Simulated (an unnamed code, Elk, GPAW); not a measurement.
AgI (F-43m):

```
CELL_PARAMETERS angstrom
0.00000 3.23650 3.23650
3.23650 0.00000 3.23650
3.23650 3.23650 0.00000
ATOMIC_POSITIONS crystal
I 0.75000 0.75000 0.75000
Ag 0.00000 0.00000 0.00000
```

How large are the leading components of χ(2) far below the gap, by density functional theory with PBE, without spin-orbit coupling?

By program:

```tsv
component	Elk, PBE, without local fields, mesh 9×9×9 (pm/V)	GPAW, PBE, without local fields, mesh 8×8×8 (pm/V)	unnamed code, PBE, with local fields (pm/V)
xyz	22.5	21.6	14.2
```

Sizes are given without sign. The space group F-43m has no centre of inversion. The columns differ in physics, since local fields as a rule lower χ(2), and sums over mesh points converge slowly, so differences of tens of per cent are common.

Measured cost of this study's runs, whether or not they are used above (AgI, 2 atoms), on shared hosts:

| program | run | level | k-mesh | cutoff | hardware | wall time |
| --- | --- | --- | --- | --- | --- | --- |
| unnamed code | SCF and bands | PBE | 6×6×6 | 420 eV | 4 threads of Intel Xeon Platinum 8559C (Emerald Rapids) | 1.3 s |
| unnamed code | dielectric response | PBE | 6×6×6 | 420 eV | 4 threads of Intel Xeon Platinum 8559C (Emerald Rapids) | 57 s |

Each time is that of one step. Some steps read the files of earlier runs, which need not all be listed here.

[Logs are printed without paths, hosts, clocks, repeated set-up lines and the standing remarks that a program may print on its own settings, such as how far it seeks lower states.]
